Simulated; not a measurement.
# Preparing SnF4 (I4/mmm) as a host crystal

Aim: the runs on the perfect crystal SnF4 (I4/mmm) that a defect calculation needs first.

Program: an electronic-structure code. Level of theory: plane-wave PAW DFT, LDA; relaxation of the host's cell and atoms, in the first sound run; inputs show where later runs differ. Results are calculated unless marked as measured.

Report form: the programs' logs are mostly left out.

### 1. Starting point

It takes space group I4/mmm (No. 139, tetragonal). Conventional cell: a = 4.078 Å, b = 4.078 Å, c = 7.769 Å, α = 90.00°, β = 90.00°, γ = 90.00°. Nearest to Sn lie 6 F at 1.90 to 2.04 Å. F has 1 Sn at 1.90 Å nearest. F has 2 Sn at 2.04 Å nearest. Farther neighbours and most contacts between anions are not listed.

### 2. Host cell relaxation

Lattice and positions are set free, within the symmetry that the program keeps.

File cell/input.yaml:

```yaml
crystal:
  lattice:
    - [-2.0391568, 2.0391568, 3.8846531]
    - [2.0391568, -2.0391568, 3.8846531]
    - [2.0391568, 2.0391568, -3.8846531]
  atoms:
    - { symbol: Sn, position: [0.0, 0.0, 0.0] }
    - { symbol: F, position: [0.7556089, 0.7556089, 0.0] }
    - { symbol: F, position: [0.5, 0.0, 0.5] }
    - { symbol: F, position: [0.0, 0.5, 0.5] }
    - { symbol: F, position: [0.2443911, 0.2443911, 0.0] }
basis:
  ecutwfc: 420
  xc_grid: 2
hamiltonian:
  xc: lda
kpoints:
  mp_grid: { grid: [10, 10, 10] }
scf:
  occupations: { method: fixed }
  max_iter: 100
relax:
  f_tol: 0.005
  max_steps: 60
  cell: {}
output:
  forces: true
  stress: true
checkpoint:
  write: "../cell.run"
  compress: false
  write_wavefunctions: false
  write_every: 100000
```

The run is started by

```console
$ dft run input.yaml --threads 4 --pin off --max-ram 9420MiB --backend cpu --events-out ev --progress --plain --runs-dir out
```

The job ended after 18 s (4 threads of Arm Neoverse V1, shared host; peak memory 0.45 GiB).

The steps of the relaxation:

```
step  energy less that of the first step (eV)  largest force component (eV/Å)  pressure (GPa)  volume (Å³)
   1                                   0.0000                          0.4271           -3.80        64.61
   2                                  -0.0373                          0.0429           -0.34        62.44
   3                                  -0.0377                          0.0005            0.00        62.42
   4                                  -0.0247                          0.0012           -0.36        62.42
   5                                  -0.0291                          0.0089            0.02        61.89
   6                                  -0.0290                          0.0028            0.00        61.90
   7                                  -0.0255                          0.0022           -0.05        61.90
   8                                  -0.0261                          0.0005            0.00        61.82
  9*                                  -0.0255                          0.0007           -0.01        61.82
```

Relaxation steps marked * repeat the geometry before them on a plane-wave basis chosen anew for their cell, so energy and pressure can jump there. The log counts 3 steps on a newly chosen plane-wave basis, not all of them marked here; energy and pressure can jump at such steps.

The run keeps the 16 symmetry operations that it works with, so distortions that break them were not tested.

```
conventional cell, symmetrised  before  after  change
                         a (Å)   4.078  4.041  -0.9 %
                         b (Å)   4.078  4.041  -0.9 %
                         c (Å)   7.769  7.571  -2.6 %
              volume (Å³/atom)   12.92  12.36  -4.3 %
```

The atoms that moved most (Å, as changes of fractional coordinates times the final cell):

```
atom     dx     dy      dz  length
  F5  0.000  0.000   0.032   0.032
  F2  0.000  0.000  -0.032   0.032
```

This step gave:

```yaml
pressure: -0.008214 GPa
```

The relaxation ends with a largest force component of 6.9e-4 eV/Å and a pressure of -0.01 GPa.

### 3. Dielectric tensors of the host

The response to a uniform electric field gives the electronic dielectric tensor.

This step: plane-wave PAW DFPT, PBEsol; dielectric tensors, Born charges and zone-centre modes of the host.

File eps/input.yaml:

```yaml
crystal:
  lattice:
    - [-2.0206658311, 2.0206658311, 3.7852708551]
    - [2.0206658311, -2.0206658311, 3.7852708551]
    - [2.0206658311, 2.0206658311, -3.7852708551]
  atoms:
    - { symbol: Sn, position: [0.0, 0.0, 0.0] }
    - { symbol: F, position: [0.7513603541, 0.7513603541, 0.0] }
    - { symbol: F, position: [0.5, 0.0, 0.5] }
    - { symbol: F, position: [0.0, 0.5, 0.5] }
    - { symbol: F, position: [0.2486396459, 0.2486396459, 0.0] }
basis:
  ecutwfc: 420
hamiltonian:
  xc: pbesol
kpoints:
  mp_grid: { grid: [8, 8, 8] }
scf:
  occupations: { method: fixed }
  max_iter: 100
phonons:
  method: dfpt
  dielectric: true
  rigid_motions: translations
```

It took 2.3 min on 4 threads; peak memory 1.7 GiB.

Electronic dielectric tensor:

```
2.56 0.00 0.00
0.00 2.56 0.00
0.00 0.00 2.56
```

Static dielectric tensor:

```
12.48  0.00  0.00
 0.00 12.48  0.00
 0.00  0.00  4.33
```

The electronic dielectric tensor is isotropic, 2.56. The principal values of the static dielectric tensor are 4.33, 12.48 and 12.48.

### 4. Defect free supercell relaxed in its symmetry

This cell, the one that will hold the defects, is built from the relaxed host. Its coarser k-points can move the atoms a little, so it is relaxed from the symmetric sites, as the reference for the test of stability.

This step: plane-wave PAW DFT, LDA; relaxation of the defect-free supercell in its symmetry.

System of this step: SnF4 (I4/mmm). Symmetry: I4/mmm, No. 139, tetragonal system. The conventional cell has a = 4.041 Å, b = 4.041 Å, c = 7.571 Å, α = 90.00°, β = 90.00°, γ = 90.00°. Nearest to Sn lie 6 F at 1.88 to 2.02 Å. Nearest to F lie 1 Sn at 1.88 Å. F has 2 Sn at 2.02 Å nearest. Farther neighbours and most contacts between anions are not listed.

File pristine.symmetric/input.yaml:

```yaml
crystal:
  lattice:
    - [-4.0413316622, 4.0413316622, 7.5705417103]
    - [4.0413316622, -4.0413316622, 7.5705417103]
    - [4.0413316622, 4.0413316622, -7.5705417103]
  atoms:
    - { symbol: Sn, position: [0.0, 0.0, 0.0] }
    - { symbol: F, position: [0.375680177, 0.375680177, 0.0] }
    - { symbol: F, position: [0.25, 0.0, 0.25] }
    - { symbol: F, position: [0.0, 0.25, 0.25] }
    - { symbol: F, position: [0.124319823, 0.124319823, 0.0] }
    - { symbol: Sn, position: [0.0, 0.0, 0.5] }
    - { symbol: F, position: [0.375680177, 0.375680177, 0.5] }
    - { symbol: F, position: [0.25, 0.0, 0.75] }
[... 28 atom lines left out ...]
    - { symbol: F, position: [0.875680177, 0.875680177, 0.5] }
    - { symbol: F, position: [0.75, 0.5, 0.75] }
    - { symbol: F, position: [0.5, 0.75, 0.75] }
    - { symbol: F, position: [0.624319823, 0.624319823, 0.5] }
basis:
  ecutwfc: 420
  xc_grid: 2
hamiltonian:
  xc: lda
kpoints:
  mp_grid: { grid: [1, 1, 1] }
scf:
  occupations: { method: fermi_dirac, width: 0.01 }
  max_iter: 100
  lower_state_search: "off"
output:
  forces: true
relax:
  f_tol: 0.015
  max_steps: 60
  escape_saddle: false
checkpoint:
  write: "../pristine.symmetric.run"
  compress: false
  write_wavefunctions: false
  write_every: 100000
```

Run time: 3.4 s. Hardware: 4 threads; peak memory 0.61 GiB.

No atom moved by 0.005 Å in the relaxation.

### 5. Defect free supercell relaxed from displaced atoms

This step: plane-wave PAW DFT, LDA; relaxation of the defect-free supercell from random displacements, a test of the host's stability.

pristine.rattled/input.yaml, as its differences from pristine.symmetric/input.yaml of step 4:

```diff
@@ -61,6 +61,6 @@
   f_tol: 0.015
-  max_steps: 60
-  escape_saddle: false
+  max_steps: 120
+  random_displacement: { amplitude: 0.06, seed: 61 }
 checkpoint:
-  write: "../pristine.symmetric.run"
+  write: "../pristine.rattled.run"
   compress: false
```

Wall time 9.8 s (4 threads); peak memory 0.61 GiB.

Step by step:

```
step  energy less that of the first step (eV)  largest force component (eV/Å)
   1                                   0.0000                          2.6893
   2                                  -0.7261                          0.7920
   3                                  -0.8690                          0.0195
   4                                  -0.8690                          0.0197
   5                                  -0.8692                          0.0005
```

The relaxation ends 22 meV an atom lower than the displaced start, with a largest force component of 4.7e-4 eV/Å.

### 6. Host on a dense mesh

This step: plane-wave PAW DFT, LDA; single point of the defect-free host, a test of the k-point sampling.

System of this step: SnF4 (I4/mmm). The structure is tetragonal, space group I4/mmm (No. 139). Conventional cell: a = 4.041 Å, b = 4.041 Å, c = 7.571 Å, α = 90.00°, β = 90.00°, γ = 90.00°. Nearest to Sn lie 6 F at 1.88 to 2.02 Å. F has 1 Sn at 1.88 Å nearest. F has 2 Sn at 2.02 Å nearest. Farther neighbours and most contacts between anions are not listed.

File dense/input.yaml:

```yaml
crystal:
  lattice:
    - [-2.0206658311, 2.0206658311, 3.7852708551]
    - [2.0206658311, -2.0206658311, 3.7852708551]
    - [2.0206658311, 2.0206658311, -3.7852708551]
  atoms:
    - { symbol: Sn, position: [0.0, 0.0, 0.0] }
    - { symbol: F, position: [0.7513603541, 0.7513603541, 0.0] }
    - { symbol: F, position: [0.5, 0.0, 0.5] }
    - { symbol: F, position: [0.0, 0.5, 0.5] }
    - { symbol: F, position: [0.2486396459, 0.2486396459, 0.0] }
basis:
  ecutwfc: 420
  xc_grid: 2
hamiltonian:
  xc: lda
kpoints:
  mp_grid: { grid: [10, 10, 10] }
scf:
  occupations: { method: fermi_dirac, width: 0.01 }
  max_iter: 100
  lower_state_search: "off"
checkpoint:
  write: "../dense.run"
  compress: false
  write_wavefunctions: false
  write_every: 100000
```

Elapsed: 2 s, on 4 threads; peak memory 0.41 GiB.

### 7. Defect free supercell at the zone centre

The supercell is run at the zone centre, to see how far that sampling misses the dense mesh.

System of this step: SnF4 (I4/mmm). The structure is tetragonal, space group I4/mmm (No. 139). The conventional cell has a = 4.041 Å, b = 4.041 Å, c = 7.571 Å, α = 90.00°, β = 90.00°, γ = 90.00°. Nearest to Sn lie 6 F at 1.88 to 2.02 Å. F has 1 Sn at 1.88 Å nearest. Nearest to F lie 2 Sn at 2.02 Å. Farther neighbours and most contacts between anions are not listed.

pristine.sampling_gamma/input.yaml, as its differences from pristine.rattled/input.yaml of step 5:

```diff
@@ -57,10 +57,4 @@
   lower_state_search: "off"
-output:
-  forces: true
-relax:
-  f_tol: 0.015
-  max_steps: 120
-  random_displacement: { amplitude: 0.06, seed: 61 }
 checkpoint:
-  write: "../pristine.rattled.run"
+  write: "../pristine.sampling_gamma.run"
   compress: false
```

Run time: 2 s. Hardware: 4 threads; peak memory 0.59 GiB.

### 8. What came out

* primitive cell vectors, lengths: 4.743, 4.743, 4.743 Å
* electronic dielectric constant: 2.56
* static dielectric constant: principal values (4.33, 12.48, 12.48)
* gap on the k-mesh of the response run (PBEsol): 3.46 eV
* supercell relaxed in its symmetry less the displaced and relaxed one: 0.000 eV
* energy an atom at the zone centre alone less that on the dense mesh: 0.003 eV

**Reading.** Step 5: The energy fell by 0.869 eV from the randomly displaced start; the atoms end within 0.005 Å of the sites as typed, once the mean shift is taken out. The displaced cell ends within 0.01 eV of the symmetric one relaxed in its symmetry, so no lower structure shows in this supercell. The k-mesh can miss the band edges, so this gap is an upper bound at this level. All at zero temperature.

[Logs are printed without paths, hosts, clocks, repeated set-up lines and the standing remarks that a program may print on its own settings, such as how far it seeks lower states.]

[Hosts, paths, dates, database ids (printed as entryN), source tags and the programs' standing remarks are cut or masked in the printed files.]

[Runs of the host that timed out are not shown.]

[For some hosts the program warned that the k-mesh of the response run may be too coarse for force constants and the static dielectric constant; such warnings are not always shown.]
